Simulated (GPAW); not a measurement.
# CuI (P6_3mc): G0W0 on several meshes in GPAW

Wanted: mesh dependence and cost of G0W0 for CuI (P6_3mc).

Calculated with GPAW 26.7.0; LDA and many-body steps on it, plane waves.

### Step 1. Starting point

It takes space group P6_3mc (No. 186, hexagonal). Conventional cell: a = 4.310 Å, b = 4.310 Å, c = 7.090 Å, α = 90.00°, β = 90.00°, γ = 120.00°. Cu has 4 I at 2.62 to 2.73 Å nearest. Nearest to I lie 4 Cu at 2.62 to 2.73 Å. Farther neighbours and most contacts between anions are not listed.

Coordinates:

```xyz
4
Lattice="4.3100 0.0000 0.0000 -2.1550 3.7326 0.0000 0.0000 0.0000 7.0900" Properties=species:S:1:pos:R:3 pbc="T T T"
Cu    0.0000    2.4884    0.0000
Cu    2.1550    1.2442    3.5450
I     0.0000    2.4884    2.7297
I     2.1550    1.2442    6.2747
```

The cell and positions come from the Crystallography Open Database and are kept as given unless a step says otherwise. This is not the form that CuI usually takes at ambient conditions. Spin-orbit coupling is left out unless a step names it.

### Step 2. Empty states on the mesh, 3×3×2 mesh, 195 bands

This step: GPAW 26.7.0; DFT, LDA, plane waves, PAW.

The sums over transitions need many empty states on a uniform mesh; this step solves for them.

Contents of run.py:

```python
import json
import numpy as np
from gpaw.mpi import world
from gpaw import GPAW

calc = GPAW('gs.gpw').fixed_density(kpts={'size': (3, 3, 2), 'gamma': True},
    nbands=227,
    convergence={'bands': 195},
    txt='nscf.txt')
calc.write('full.gpw', mode='all')
res = {}
kpts = calc.get_ibz_k_points()
res['kpts'] = kpts
res['eigenvalues'] = [calc.get_eigenvalues(kpt=k) for k in range(len(kpts))]
res['n_electrons'] = calc.get_number_of_electrons()

if world.rank == 0:
    with open('result.json', 'w') as f:
        json.dump(res, f, default=lambda x: x.tolist())
```

Command:

```
$ mpirun -n 4 gpaw python run.py
```

Numbers of over 12 decimals in the logs are rounded to 6 here.

What it wrote:

```text
Diagonalizing LCAO Hamiltonian
Converting LCAO to pw mode
convergence criteria:
- Maximum integral of absolute [eigenst]ate change: 4e-08 eV^2 / valence electron
maximum number of iterations: 100

SCF iterations
|iter     |     time |      energy | eigst |  dens |
|iter:   1|  |             | +4.45 |       |
|iter:   2|  |             | +3.18 |       |
|iter:   3|  |             | +2.10 |       |
[...]
|iter:  15|  |             | -7.05 |       |
|iter:  16|  |             | -7.39 |       |
|iter:  17|  |             | -7.67c|       |
SCF steps: 17
  __  _  _
 | _ |_)|_||  |
 |__||  | ||/\| - 26.7.0

Input parameters:
  mode=PW(ecut=600.0),
  convergence={'bands': 195},
  gpts=array([25, 25, 42]),
  kpts=MonkhorstPack(size=(3, 3, 2), gamma=True),
  maxiter=100,
  nbands=227,
  occupations=Occupations(name='fermi-dirac', width=0.001, fixmagmom=False),
  parallel={},
  xc=XC(name='LDA')
# Writing to full.gpw (mode='all')
  [... matrices ...]

timing:  # [seconds]
  Total: 0.065  # ━━━━━━━━━━━━━━━━━━━━━━━━━━━━━━━━━━━━━━━━━━━━━━━━━━━━━━━━━━━
```

The job ended after 48 s (4 MPI ranks of Arm Neoverse V2, shared host; peak memory 0.88 GiB; 3.2 min of CPU time).

Numbers from this step:

```yaml
gap: 0.9390 eV
k_of_the_valence_top: 0, 0, 0
k_of_the_conduction_bottom: 0, 0, 0
least_direct_gap: 0.9390 eV
k_points_computed: 6
lowest_point_of_the_top_converged_band_above_the_valence_top: 70.4127 eV
```

On this mesh the gap is 0.939 eV.

### Step 3. 3×3×2

G0W0 replaces the xc potential by the self-energy, built once from these orbitals. Only a window of levels is corrected, while the sums run over the empty bands that the input names.

This step: G0W0 on LDA, plane waves, PAW.

Contents of run.py:

```python
import json
import numpy as np
from gpaw.mpi import world
from gpaw.response.g0w0 import G0W0

gw = G0W0('full.gpw',
    filename='gw',
    kpts=[0],
    bands=(16, 20),
    ecut=48,
    nbands=86,
    integrate_gamma='WS',
    ppa=True)
gw.calculate()
res = {mode: {k: v for k, v in r.items() if k != 'sigma_eskwn'}
       for mode, r in gw.all_results.items()}

if world.rank == 0:
    with open('result.json', 'w') as f:
        json.dump(res, f, default=lambda x: x.tolist())
```

Command:

```
$ mpirun -n 4 gpaw python run.py
```

What it wrote:

```text
Using integrator: PointIntegrator
FrequencyGridDescriptor(from 0.000+0.000j to 0.000+27.211j eV, 2 points)
Nonperiodic BCs:  [False False False]
Using integrator: PointIntegrator
FrequencyGridDescriptor(from 0.000+0.000j to 0.000+27.211j eV, 2 points)
Nonperiodic BCs:  [False False False]
  ___  _ _ _
 |   || | | |
 | | || | | |
 |__ ||_____|
 |___|

BZ k-points: Symmetries present (total): 6

  [... matrices ...]
18 k-points: 3 x 3 x 2 Monkhorst-Pack grid + [0.000000,0.000000,1/4]
6 k-points in the irreducible part of the Brillouin zone
       k-points in crystal coordinates                weights
   0:     0.00000000    0.00000000    0.00000000          1/18
   1:     0.00000000    0.00000000    0.50000000          1/18
   2:     0.33333333    0.00000000    0.00000000          6/18
   3:     0.33333333    0.00000000    0.50000000          6/18
   4:     0.33333333    0.33333333    0.00000000          2/18
   5:     0.33333333    0.33333333    0.50000000          2/18

Distributing spins, k-points and bands (1 x 1 x 4) over 4 processes
Number of blocks: 1

Quasi particle states:
k-points (IBZ indices): [0]
Band range: (16, 20)
  [... matrices ...]
Computational parameters:
Plane wave cut-off: 48 eV
Number of bands: 86
Coulomb cutoff: None
Broadening: 0.1 eV

fxc modes: GW
Kernel: RPA
Using Godby-Needs plasmon-pole approximation:
  Fitting energy: i*E0, E0 = 1.000 Hartree
Summing all q:

Calculating screened Coulomb potential
No Coulomb truncation
FrequencyGridDescriptor(from 0.000+0.000j to 0.000+27.211j eV, 2 points)
Removing empty qpoint cache files...

Calculating chi0 body with:
    Ground state adapter containing:
    Number of spins: 1
    Number of kpoints: 18
    Number of irreducible kpoints: 6
    Number of completely occupied states: 18
    Number of partially occupied states: 18
    Occupied states memory: 7.209778 M / cpu

    Linear response parametrization:
    q_c: [0.0, 0.0, 0.0]
    Number of frequency points: 2
    Planewave cutoff: 48.0
    Number of bands: 86
    Number of planewaves: 99
    Broadening (eta): 1e-06
    comm.size: 4
    kncomm.size: 4
    blockcomm.size: 1

    Memory estimate of potentially large arrays:
        chi0_wGG: 0.299103 M / cpu
Integrating chi0 body.

Symmetries of q_c:
    Direct symmetries (Uq -> q): 6
    Indirect symmetries (TUq -> q): 6
In total 12 allowed symmetries.

  [... matrices ...]
6 groups of equivalent kpoints. 66.666667% reduction.

Integral kind: response function
Integrating chi0 head and wings.

Symmetries of q_c:
    Direct symmetries (Uq -> q): 6
    Indirect symmetries (TUq -> q): 6
In total 12 allowed symmetries.

  [... matrices ...]
6 groups of equivalent kpoints. 66.666667% reduction.

Integral kind: response function wings

Calculating chi0 body with:
    Ground state adapter containing:
    Number of spins: 1
    Number of kpoints: 18
    Number of irreducible kpoints: 6
    Number of completely occupied states: 18
    Number of partially occupied states: 18
    Occupied states memory: 7.209778 M / cpu

[... the further q-points ...]

Results:
f:      Occupation numbers
eps:     KS-eigenvalues [eV]
vxc:     KS vxc [eV]
exx:     Exact exchange [eV]
sigma:   Self-energies [eV]
dsigma:  Self-energy derivatives
Z:       Renormalization factors
qp:      QP-energies [eV]

k-point 0 (0): (0.000, 0.000, 0.000)                GW
band       f     eps     vxc     exx   sigma  dsigma       Z      qp
                                                                   GW
  16   1.000   3.858 -30.112 -35.956   5.052  -0.332   0.751   3.263
  17   1.000   3.858 -30.112 -35.956   5.052  -0.332   0.751   3.263
  18   0.000   4.797 -13.149  -8.337  -3.442  -0.239   0.807   5.903
  19   0.000   5.655 -13.567  -8.827  -3.435  -0.248   0.801   6.700
```

Wall time 12 s (4 MPI ranks); peak memory 1.2 GiB.

Numbers from this step:

| Item | Value |
| --- | --- |
| G0W0 gap on the points computed | 2.640 eV |
| least direct G0W0 gap on the computed points | 2.640 eV |
| Z at the valence top | 0.7510 |
| Z at the conduction bottom | 0.8072 |
| starting gap on the mesh | 0.9390 eV |
| k of the valence top | 0, 0, 0 |
| k of the conduction bottom | 0, 0, 0 |

The gap on the mesh goes from 0.94 eV to 2.64 eV, a correction of +1.70 eV.

### Step 4. Empty states on the mesh, 3×3×1 mesh, 96 bands

This step: DFT, LDA, plane waves, PAW.

Contents of run.py:

```python
import json
import numpy as np
from gpaw.mpi import world
from gpaw import GPAW

calc = GPAW('gs.gpw').fixed_density(kpts={'size': (3, 3, 1), 'gamma': True},
    nbands=112,
    convergence={'bands': 96},
    txt='nscf.txt')
calc.write('full.gpw', mode='all')
res = {}
kpts = calc.get_ibz_k_points()
res['kpts'] = kpts
res['eigenvalues'] = [calc.get_eigenvalues(kpt=k) for k in range(len(kpts))]
res['n_electrons'] = calc.get_number_of_electrons()

if world.rank == 0:
    with open('result.json', 'w') as f:
        json.dump(res, f, default=lambda x: x.tolist())
```

Command:

```
$ mpirun -n 4 gpaw python run.py
```

What it wrote:

```text
Diagonalizing LCAO Hamiltonian
Converting LCAO to pw mode
convergence criteria:
- Maximum integral of absolute [eigenst]ate change: 4e-08 eV^2 / valence electron
maximum number of iterations: 100

SCF iterations
|iter     |     time |      energy | eigst |  dens |
|iter:   1|  |             | +4.02 |       |
|iter:   2|  |             | +2.62 |       |
|iter:   3|  |             | +1.58 |       |
[...]
|iter:  14|  |             | -6.96 |       |
|iter:  15|  |             | -7.31 |       |
|iter:  16|  |             | -7.73c|       |
SCF steps: 16
  __  _  _
 | _ |_)|_||  |
 |__||  | ||/\| - 26.7.0

Input parameters:
  mode=PW(ecut=600.0),
  convergence={'bands': 96},
  gpts=array([25, 25, 42]),
  kpts=MonkhorstPack(size=(3, 3, 1), gamma=True),
  maxiter=100,
  nbands=112,
  occupations=Occupations(name='fermi-dirac', width=0.001, fixmagmom=False),
  parallel={},
  xc=XC(name='LDA')
# Writing to full.gpw (mode='all')
  [... matrices ...]

timing:  # [seconds]
  Total: 0.040  # ━━━━━━━━━━━━━━━━━━━━━━━━━━━━━━━━━━━━━━━━━━━━━━━━━━━━━━━━━━━
```

Elapsed: 10 s, on 4 MPI ranks; peak memory 0.72 GiB.

Numbers from this step:

```
gap                                                           : 0.9390 eV
k of the valence top                                          : 0, 0, 0
k of the conduction bottom                                    : 0, 0, 0
least direct gap                                              : 0.9390 eV
k points computed                                             : 3
lowest point of the top converged band, above the valence top : 38.06 eV
```

On this mesh the gap is 0.939 eV.

### Step 5. 3×3×1

This step: G0W0 on LDA, plane waves, PAW.

Contents of run.py:

```python
import json
import numpy as np
from gpaw.mpi import world
from gpaw.response.g0w0 import G0W0

gw = G0W0('full.gpw',
    filename='gw',
    kpts=[0],
    bands=(16, 20),
    ecut=48,
    nbands=86,
    integrate_gamma='WS',
    ppa=True)
gw.calculate()
res = {mode: {k: v for k, v in r.items() if k != 'sigma_eskwn'}
       for mode, r in gw.all_results.items()}

if world.rank == 0:
    with open('result.json', 'w') as f:
        json.dump(res, f, default=lambda x: x.tolist())
```

Command:

```
$ mpirun -n 4 gpaw python run.py
```

What it wrote:

```text
Using integrator: PointIntegrator
FrequencyGridDescriptor(from 0.000+0.000j to 0.000+27.211j eV, 2 points)
Nonperiodic BCs:  [False False False]
Using integrator: PointIntegrator
FrequencyGridDescriptor(from 0.000+0.000j to 0.000+27.211j eV, 2 points)
Nonperiodic BCs:  [False False False]
  ___  _ _ _
 |   || | | |
 | | || | | |
 |__ ||_____|
 |___|

BZ k-points: Symmetries present (total): 6

  [... matrices ...]
9 k-points: 3 x 3 x 1 Monkhorst-Pack grid
3 k-points in the irreducible part of the Brillouin zone
       k-points in crystal coordinates                weights
   0:     0.00000000    0.00000000    0.00000000          1/9
   1:     0.33333333    0.00000000    0.00000000          6/9
   2:     0.33333333    0.33333333    0.00000000          2/9

Distributing spins, k-points and bands (1 x 1 x 4) over 4 processes
Number of blocks: 1

Quasi particle states:
k-points (IBZ indices): [0]
Band range: (16, 20)
  [... matrices ...]
Computational parameters:
Plane wave cut-off: 48 eV
Number of bands: 86
Coulomb cutoff: None
Broadening: 0.1 eV

fxc modes: GW
Kernel: RPA
Using Godby-Needs plasmon-pole approximation:
  Fitting energy: i*E0, E0 = 1.000 Hartree
Summing all q:

Calculating screened Coulomb potential
No Coulomb truncation
FrequencyGridDescriptor(from 0.000+0.000j to 0.000+27.211j eV, 2 points)
Removing empty qpoint cache files...

Calculating chi0 body with:
    Ground state adapter containing:
    Number of spins: 1
    Number of kpoints: 9
    Number of irreducible kpoints: 3
    Number of completely occupied states: 18
    Number of partially occupied states: 18
    Occupied states memory: 7.209778 M / cpu

    Linear response parametrization:
    q_c: [0.0, 0.0, 0.0]
    Number of frequency points: 2
    Planewave cutoff: 48.0
    Number of bands: 86
    Number of planewaves: 99
    Broadening (eta): 1e-06
    comm.size: 4
    kncomm.size: 4
    blockcomm.size: 1

    Memory estimate of potentially large arrays:
        chi0_wGG: 0.299103 M / cpu
Integrating chi0 body.

Symmetries of q_c:
    Direct symmetries (Uq -> q): 6
    Indirect symmetries (TUq -> q): 6
In total 12 allowed symmetries.

  [... matrices ...]
3 groups of equivalent kpoints. 66.666667% reduction.

Integral kind: response function
Integrating chi0 head and wings.

Symmetries of q_c:
    Direct symmetries (Uq -> q): 6
    Indirect symmetries (TUq -> q): 6
In total 12 allowed symmetries.

  [... matrices ...]
3 groups of equivalent kpoints. 66.666667% reduction.

Integral kind: response function wings

Calculating chi0 body with:
    Ground state adapter containing:
    Number of spins: 1
    Number of kpoints: 9
    Number of irreducible kpoints: 3
    Number of completely occupied states: 18
    Number of partially occupied states: 18
    Occupied states memory: 7.209778 M / cpu

[... the further q-points ...]

Results:
f:      Occupation numbers
eps:     KS-eigenvalues [eV]
vxc:     KS vxc [eV]
exx:     Exact exchange [eV]
sigma:   Self-energies [eV]
dsigma:  Self-energy derivatives
Z:       Renormalization factors
qp:      QP-energies [eV]

k-point 0 (0): (0.000, 0.000, 0.000)                GW
band       f     eps     vxc     exx   sigma  dsigma       Z      qp
                                                                   GW
  16   1.000   3.858 -30.112 -36.011   5.136  -0.339   0.747   3.289
  17   1.000   3.858 -30.112 -36.011   5.136  -0.339   0.747   3.289
  18   0.000   4.797 -13.149  -8.207  -3.616  -0.249   0.801   5.859
  19   0.000   5.655 -13.567  -8.848  -3.493  -0.257   0.796   6.630
```

The job ended after 6.6 s (4 MPI ranks; peak memory 1.2 GiB).

This step gave:

* G0W0 gap on the points computed: 2.570 eV
* least direct G0W0 gap on the computed points: 2.570 eV
* Z at the valence top: 0.7467
* Z at the conduction bottom: 0.8006
* starting gap on the mesh: 0.9390 eV
* k of the valence top: 0, 0, 0
* k of the conduction bottom: 0, 0, 0

Against G0W0 in GPAW (3×3×2 mesh, 86 bands, screening to 48 eV, Godby-Needs plasmon pole), the gap moves by −0.069 eV.

### Step 6. Side by side

Times are wall times on 4 MPI ranks of Arm Neoverse V2, shared host, good to a factor of about two.

```tsv
run	mesh	bands	screening cutoff (eV)	DFT gap (eV)	gap on the mesh (eV)	direct (eV)	time
3×3×2	3×3×2	86	48	0.939	2.640	2.640	12 s
3×3×1	3×3×1	86	48	0.939	2.570	2.570	6.6 s
```

### Step 7. What came out

* 3×3×2: 2.640 eV
* 3×3×1: 2.570 eV
* known limits: not at the basis limit; d shell near the gap, gap tends to lie low; no spin-orbit coupling; coarse k mesh

In words: 3×3×1: −0.069 eV against 3×3×2. Bands and cutoff are finite, so the gap is not at the basis limit. The miss can reach some tenths of an eV and take either sign; the mesh is an error of its own. These stock PAW sets were not made for GW; the filled d or f shell of I lies in the frozen core, which bears on start and correction. In the G0W0 runs levels were corrected at 1 k point alone, so a gap called «on the mesh» is the least over those, and an edge elsewhere would be missed. The 3×3×2 mesh is coarse for this cell, which bears on the long-range parts of exchange and screening. Mesh or cutoff lie under what a gap needs, so these runs test behaviour and cost; their gaps are not to be quoted. A d shell, filled or nearly so, lies near the gap. One-shot GW converges very slowly in bands there, not always from below, and on a semilocal start the gap tends to come out low; starts rich in exact exchange can overshoot instead. The many-body steps are scalar-relativistic: spin-orbit coupling is not in them.

[Paths, hosts, dates, memory and timing lines, banners, echoed tables and standing remarks are left out of the program output.]

[Logs are printed without paths, hosts, clocks, repeated set-up lines and the standing remarks that a program may print on its own settings, such as how far it seeks lower states.]

[Runs of the session that timed out or met a known fault of the program may be left out.]

[Hosts, paths, dates, database ids (printed as entryN), source tags and the programs' standing remarks are cut or masked in the printed files.]
